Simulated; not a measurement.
## SiO2 (P3_221):H_O, thermodynamic levels from a 72-atom cell

Aim: at which Fermi levels does H_O in SiO2 (P3_221) change its charge? The model is a cell of 72 host atoms with 1 O taken out and 1 H put in.

Method: place-levels on PBEsol runs: charge-transition levels and formation energies with image-charge correction and potential alignment at the atomic sites.

**1. Set-up**

The cell holds 72 atoms: 24 Si, 47 O and 1 H. Its edges and angles: a = 9.896 Å, b = 9.896 Å, c = 10.882 Å, α = 90.0°, β = 90.0°, γ = 120.0°. It derives from SiO2 (space group P3_221). Nearest the centre at fractional (0.294, 0.427, 0.441): H5 at 0.00 Å, Si11 at 1.62 Å, Si21 at 1.62 Å, O17 at 2.63 Å, O25 at 2.64 Å, O7 at 2.64 Å, O27 at 2.65 Å, O15 at 2.67 Å.

Screening for the image-charge correction: ε∞ = (2.49, 2.49, 2.52), ε0 = (4.62, 4.62, 4.85), from a response run on this crystal (DFPT, PBEsol) at that run's own cell.

The cell's shortest repeat is 9.9 Å.

**2. Charge states**

Levels follow from differences of total energies between charge states, each relaxed by itself.

Each atom starts 0.05 Å or so off its site in a random direction. Forces are taken at one point at (¼, ¼, ¼). The cell holds 1 electron more than the neutral one, with a uniform background that keeps it neutral on the whole.

The sampling was tested on the host first: at the k-points planned (1x1x1 shifted 0.25 0.25 0.25) its energy lies 0.000 eV an atom from the dense-mesh value, under the bound of 0.02 eV set for this test; that bounds the host's error, not the defect's.

One state's input; the others differ in charge, spin, start and seed, and in occupations where the table says so.

File qm1.relax/input.yaml:

```yaml
crystal:
  lattice:
    - [9.89597334, 0.0, 0.0]
    - [-4.94798667, 8.57016431, 0.0]
    - [0.0, 0.0, 10.88247842]
  atoms:
    - { symbol: Si, position: [0.0, 0.23518716, 0.16666667] }
    - { symbol: Si, position: [0.26481284, 0.26481284, 0.0] }
[... 1 atom line left out ...]
    - { symbol: O, position: [0.0728039, 0.36653248, 0.27390324] }
    - { symbol: H, position: [0.29372858, 0.4271961, 0.44056991] }
[... 1 atom line left out ...]
    - { symbol: O, position: [0.20627142, 0.13346752, 0.39276342] }
[... 2 atom lines left out ...]
    - { symbol: Si, position: [0.0, 0.23518716, 0.66666667] }
    - { symbol: Si, position: [0.26481284, 0.26481284, 0.5] }
[... 3 atom lines left out ...]
    - { symbol: O, position: [0.13346752, 0.20627142, 0.60723658] }
[... 1 atom line left out ...]
    - { symbol: O, position: [0.4271961, 0.29372858, 0.55943009] }
[... 3 atom lines left out ...]
    - { symbol: Si, position: [0.23518716, 0.5, 0.33333333] }
[... 3 atom lines left out ...]
    - { symbol: O, position: [0.20627142, 0.63346752, 0.39276342] }
[... 1 atom line left out ...]
    - { symbol: O, position: [0.36653248, 0.5728039, 0.22609676] }
[... 1 atom line left out ...]
    - { symbol: Si, position: [0.26481284, 0.76481284, 0.5] }
[... 5 atom lines left out ...]
    - { symbol: O, position: [0.4271961, 0.79372858, 0.55943009] }
    - { symbol: O, position: [0.36653248, 0.5728039, 0.72609676] }
[... 3 atom lines left out ...]
    - { symbol: O, position: [0.5728039, 0.36653248, 0.27390324] }
[... 12 atom lines left out ...]
    - { symbol: O, position: [0.9271961, 0.29372858, 0.55943009] }
[... 1 atom line left out ...]
    - { symbol: Si, position: [0.5, 0.73518716, 0.16666667] }
[... 5 atom lines left out ...]
    - { symbol: O, position: [0.70627142, 0.63346752, 0.39276342] }
[... 2 atom lines left out ...]
    - { symbol: Si, position: [0.5, 0.73518716, 0.66666667] }
[... 4 atom lines left out ...]
    - { symbol: O, position: [0.63346752, 0.70627142, 0.60723658] }
[... 2 atom lines left out ...]
    - { symbol: O, position: [0.86653248, 0.5728039, 0.72609676] }
  host:
    repeats: [2, 2, 2]
    atoms:
      - { symbol: Si, position: [0.0, 0.47037431, 0.33333333] }
      - { symbol: Si, position: [0.52962569, 0.52962569, 0.0] }
      # ... 7 more atoms of the perfect host
total_charge: -1
basis:
  ecutwfc: 420
  xc_grid: 2
hamiltonian:
  xc: pbesol
kpoints:
  mp_grid: { grid: [1, 1, 1], shift: [0.25, 0.25, 0.25] }
scf:
  occupations: { method: fixed }
  max_iter: 80
output:
  forces: true
  charged_corrections:
    epsilon: [2.49, 2.49, 2.52]
    static_epsilon: [4.62, 4.62, 4.85]
    defect_position: [0.293451, 0.427731, 0.440576]
relax:
  f_tol: 0.02
  max_steps: 80
  random_displacement: { amplitude: 0.05, seed: 2069 }
checkpoint:
  write: "../qm1.relax.run"
  compress: false
  write_wavefunctions: true
  write_every: 100000
```

Started as:

```console
$ dft run input.yaml --threads 8 --pin off --max-ram 22609MiB --backend cpu --events-out ev --progress --plain --runs-dir out
```

The relaxed structure is kept and the sampling changed to a 2×2×2 shifted mesh.

The run of this state that the levels use, under PBEsol:

File qm1.point/input.yaml:

```yaml
crystal:
  checkpoint: "../qm1.relax.run"
  host: checkpoint
total_charge: -1
basis:
  ecutwfc: 420
  xc_grid: 2
hamiltonian:
  xc: pbesol
kpoints:
  mp_grid: { grid: [2, 2, 2], shift: [0.5, 0.5, 0.5] }
scf:
  occupations: { method: fermi_dirac, width: 0.01 }
  max_iter: 80
output:
  forces: true
  eigenvalues: true
  charged_corrections:
    epsilon: [2.49, 2.49, 2.52]
    static_epsilon: [4.62, 4.62, 4.85]
    defect_position: [0.293451, 0.427731, 0.440576]
  eigenstates: { localisation: true }
  populations: true
  band_densities: [{ bands: [v1, v1] }, { bands: [c1, c1] }]
  write_density: true
  write_potential: true
  volumetric_format: npy
  elf: true
checkpoint:
  read: "../qm1.relax.run"
  write: "../qm1.point.run"
  compress: false
  write_wavefunctions: false
  write_every: 100000
```

Relaxations under PBEsol at one point at (¼, ¼, ¼); times on 8 threads of Arm Neoverse V2, shared host:

| charge | moment (μB) | occupations | outcome | steps | largest displacement against the far atoms (Å) | time |
| --- | --- | --- | --- | --- | --- | --- |
| −1 | 0 | fixed | converged | 31 | 1.59 | 2.7 min |
| 0 | 1 | fixed | converged | 8 | 0.25 | 94 s |
| +1 | 0 | fixed | converged | 9 | 0.27 | 2.6 min |
| +2 | 1 | fixed | not converged | 1 | - | 5.5 min |
| +2 | 1 | fermi-dirac | converged | 10 | 0.26 | 4.6 min |

Single points under PBEsol at a 2×2×2 shifted mesh; times on 8 threads of Arm Neoverse V2, shared host:

| charge | moment (μB) | occupations | outcome | time |
| --- | --- | --- | --- | --- |
| −1 | 0 | fermi-dirac | converged | 47 s |
| 0 | 1 | fermi-dirac | converged | 1.8 min |
| +1 | 0 | fermi-dirac | converged | 52 s |
| +2 | 1 | fermi-dirac | converged | 2.8 min |

Distances (Å) from H5 to the nearest atoms after relaxation with PBEsol:

| charge | moment (μB) | 1. | 2. | 3. | 4. | 5. | 6. |
| --- | --- | --- | --- | --- | --- | --- | --- |
| −1 | 0 | Si 1.54 | O 2.32 | O 2.34 | O 2.61 | O 2.62 | O 2.68 |
| 0 | 1 | Si 1.55 | Si 1.98 | O 2.51 | O 2.60 | O 2.61 | O 2.84 |
| +1 | 0 | Si 1.65 | Si 1.69 | O 2.52 | O 2.54 | O 2.55 | O 2.55 |
| +2 | 1 | Si 1.65 | Si 1.69 | O 2.52 | O 2.54 | O 2.55 | O 2.55 |

**3. place-levels, PBEsol**

A charged cell interacts with its images and the background, and its potential has another zero than the host's. place-levels removes the first by a point-charge model, screened by the static dielectric constant since the ions have relaxed around the charge, and the second by comparing potentials at atoms far from the defect.

The host is a run of the defect-free crystal in the same cutoffs, grids and k-points, so that basis and sampling errors cancel in part in the differences. Its band edges come from a run of the primitive cell that searches the zone for them. The host is run in a cell of 18 atoms on a matching mesh. Chemical potentials are energies per atom of O (O2 molecule) and H (H2 molecule), run with the same functional and cutoff.

File levels.point.yaml:

```yaml
host:
  run: host.point.run
  levels_from: { run: edges.point.run }
states: [qm1.point.run, q0_M1.point.run, qp1.point.run, qp2_M1.point.run]
geometry_from:
  qm1.point.run: qm1.relax.run
  q0_M1.point.run: q0_M1.relax.run
  qp1.point.run: qp1.relax.run
  qp2_M1.point.run: qp2_M1.relax_smeared.run
  host.point.run: host.relax.run
chemical_potentials:
  O:
    energy: -558.282649
    dataset: "<sha256 of the dataset>"
  H:
    energy: -15.609288
    dataset: "<sha256 of the dataset>"
epsilon: [2.49, 2.49, 2.52]
static_epsilon: [4.62, 4.62, 4.85]
vertical:
  - { from: qm1.point.run, to: qm1.point_neutral.run }
  - { from: qp1.point.run, to: qp1.point_neutral.run }
  - { from: qp2_M1.point.run, to: qp2_M1.point_neutral.run }
```

Started as:

```console
$ dft place-levels levels.point.yaml -- --threads 8 --pin off --max-ram 22609MiB
```

Numbers of over 12 decimals in the logs are rounded to 6 here.

The log of the run:

```text
[... repeated set-up lines and file paths are left out, and long positions are rounded to six places ...]
(+2/+1) 0.000 eV above the valence edge (-0.786 eV without the band-filling correction), 5.721 eV under the conduction edge
(+1/0) 3.704 eV above the valence edge, 2.017 eV under the conduction edge
(0/-1) 3.777 eV above the valence edge, 1.945 eV under the conduction edge
formation energy of charge +2: +3.036 eV with the Fermi level at the valence edge
formation energy of charge +1: +3.036 eV with the Fermi level at the valence edge
formation energy of charge 0: +6.740 eV with the Fermi level at the valence edge
formation energy of charge -1: +10.517 eV with the Fermi level at the valence edge
vertical -1 to 0: no energy, since no alignment is typed
  the change from vertical[0].from (qm1.point.run) to vertical[0].to (qm1.point_neutral.run): by its potential at epsilon [2.49, 2.49, 2.52] it stands at 0.290 0.461 0.409, with an rms radius of about 2.2 Å (1.1 1.6 1.1 Å across the planes of the cell's [...]
vertical +1 to 0: no energy, since no alignment is typed
  the change from vertical[1].from (qp1.point.run) to vertical[1].to (qp1.point_neutral.run): by its potential at epsilon [2.49, 2.49, 2.52] it stands at 0.269 0.389 0.417, with an rms radius of about 2.2 Å (0.8 1.4 1.5 Å across the planes of the cell's [...]
vertical +2 to 0: no energy, since no alignment is typed
  the change from vertical[2].from (qp2_M1.point.run) to vertical[2].to (qp2_M1.point_neutral.run): by its potential at epsilon [2.49, 2.49, 2.52] it stands at 0.270 0.408 0.421, with an rms radius of about 4.1 Å (2.1 2.2 2.7 Å across the planes of the cell's [...]
  edges by pbesol of host.levels_from (edges.point.run), its mesh sampled to repeats of 27.21 Å (the valence edge +0.040 eV and the conduction edge -0.390 eV from those of the host's own run), gap 5.721 eV; the host is sampled to repeats of 19.79 Å
  the defect's cells are sampled to repeats of 19.79 Å, like sampling
  charge +2: -41376.7914 eV with its correction of +1.053 eV, at epsilon [4.62, 4.62, 4.85], aligned at sites: -0.3683 eV, mean over 36 atomic sites at or beyond 4.95 Å from the host's site at [0.2937, 0.4272, 0.4406] by the defect at [0.2935, 0.4277, [...]
  states[3] (qp2_M1.point.run): levels filled in part (TS 0.014 eV): its energy is of no whole electron's
  charge +1: -41375.3004 eV with its correction of +0.330 eV, at epsilon [4.62, 4.62, 4.85], aligned at sites: -0.1175 eV, mean over 36 atomic sites at or beyond 4.95 Å from the host's site at [0.2937, 0.4272, 0.4406] by the defect at [0.2935, 0.4277, [...]
  charge 0: +0.000 eV for its dipole among its images, +0.000 omitted
  charge -1: -41363.2665 eV with its correction of +0.447 eV, at epsilon [4.62, 4.62, 4.85], aligned at sites: +0.0002 eV, mean over 36 atomic sites at or beyond 4.95 Å from the host's site at [0.2937, 0.4272, 0.4406] by the defect at [0.2935, 0.4277, [...]
  of states[3] (qp2_M1.point.run): it parts from the run at its places by a charge that spreads by about 2.2 Å along one vector (1.5 Å or more is wide), by its potential at epsilon [2.49, 2.49, 2.52], taken for that of held ions (one typed too small widens [...]
  of states[2] (qp1.point.run): its displacements don't fall off away from the defect: farther atoms stand 0.029 Å off the host's places. [...]
  of states[1] (q0_M1.point.run): its displacements don't fall off away from the defect: farther atoms stand 0.027 Å off the host's places. [...]
  of states[0] (qm1.point.run): it parts from the run at its places by a charge that spreads by about 1.6 Å along one vector (1.5 Å or more is wide), by its potential at epsilon [2.49, 2.49, 2.52], taken for that of held ions (one typed too small widens it), [...]
  of vertical[0].from (qm1.point.run): its displacements don't fall off away from the defect: farther atoms stand 0.071 Å off the host's places. [...]
  of vertical[0].to (qm1.point_neutral.run): its displacements don't fall off away from the defect: farther atoms stand 0.071 Å off the host's places. [...]
  of vertical[1].from (qp1.point.run): its displacements don't fall off away from the defect: farther atoms stand 0.029 Å off the host's places. [...]
  of vertical[1].to (qp1.point_neutral.run): its displacements don't fall off away from the defect: farther atoms stand 0.029 Å off the host's places. [...]
  vertical[2].from (qp2_M1.point.run): levels filled in part (TS 0.014 eV): its energy is of no whole electron's
  of vertical[2].from (qp2_M1.point.run): its displacements don't fall off away from the defect: farther atoms stand 0.029 Å off the host's places. [...]
  of vertical[2].to (qp2_M1.point_neutral.run): its displacements don't fall off away from the defect: farther atoms stand 0.029 Å off the host's places. [...]
```

Wall time 0.8 s (8 threads of Arm Neoverse V2, shared host).

Levels between the charges placed, in eV above the valence top:

|  | gap (eV) | (+2/+1) | (+1/0) | (0/−1) |
| --- | --- | --- | --- | --- |
| PBEsol | 5.72 | 0.00 | 3.70 | 3.78 |

Corrections by state:

| charge | moment (μB) | image terms and alignment (eV) | band filling (eV) | ε used | over the lowest of its charge, as the program ranks them, band filling apart (eV) |
| --- | --- | --- | --- | --- | --- |
| +2 | 1.0 | 1.053 | -0.786 | principal values (4.62, 4.62, 4.85) | 0.000 |
| +1 | 0.0 | 0.330 | - | principal values (4.62, 4.62, 4.85) | 0.000 |
| 0 | 1.0 | 0.000 | - | - | 0.000 |
| −1 | 0.0 | 0.447 | - | principal values (4.62, 4.62, 4.85) | 0.000 |

The charged structures listed were also run neutral, and place-levels reads from each pair, by the potential or the spins, how wide the charge is by which they differ; that can be the carrier of either run.

| charge | rms radius (Å) | spread where it is widest against the cell (Å) | wide from (Å) | reading |
| --- | --- | --- | --- | --- |
| +2 | 4.1 | 2.18 | 1.48 | wide |
| +1 | 2.2 | 1.44 | 1.48 | narrow |
| −1 | 2.2 | 1.58 | 1.48 | wide |

The neutral runs of these pairs need not share the spin of the lowest neutral state, and very wide values only mean spread over the cell.

From the program's caveats on the states, each cut to its opening words:

- charge +2 (1 μB): it parts from the run at its places by a charge that spreads by about 2.2 Å along one vector (1.5 Å or more is wide), by its potential at epsilon [2.49, 2.49, [...]
- charge +2 (1 μB): a band-filling correction moves a carrier to the host's band edge, which changes its energy by -0.786 eV
- charge +2 (1 μB): its alignment with the host at atomic sites is doubtful: the mean over the far sites moves by +0.1165 eV from their farther parts to their nearer, more than [...]
- charge +2 (1 μB), +1: its displacements don't fall off away from the defect: farther atoms stand 0.029 Å off the host's places
- charge 0 (1 μB): its displacements don't fall off away from the defect: farther atoms stand 0.027 Å off the host's places
- charge 0 (1 μB): flagged: stability check not made
- charge −1: it parts from the run at its places by a charge that spreads by about 1.6 Å along one vector (1.5 Å or more is wide), by its potential at epsilon [2.49, 2.49, [...]
- charge −1: its displacements don't fall off away from the defect: farther atoms stand 0.071 Å off the host's places

The host's formation energy from the elements is -2.852 eV per atom; it sets how far the chemical potentials can move.

(Continued in part 2 of 2.)

[Logs are printed without paths, hosts, clocks, repeated set-up lines and the standing remarks that a program may print on its own settings, such as how far it seeks lower states.]

[Hosts, paths, dates, database ids (printed as entryN), source tags and the programs' standing remarks are cut or masked in the printed files.]

[Where a table of states has a column of steps, it counts the stored structures, which are thinned; the runs took as many ionic steps or more.]

[A defect's name tells the site on which it was built; relaxed atoms can leave that site.]

[For some hosts the program warned that the k-mesh of the response run may be too coarse for force constants and the static dielectric constant; such warnings are not shown here.]
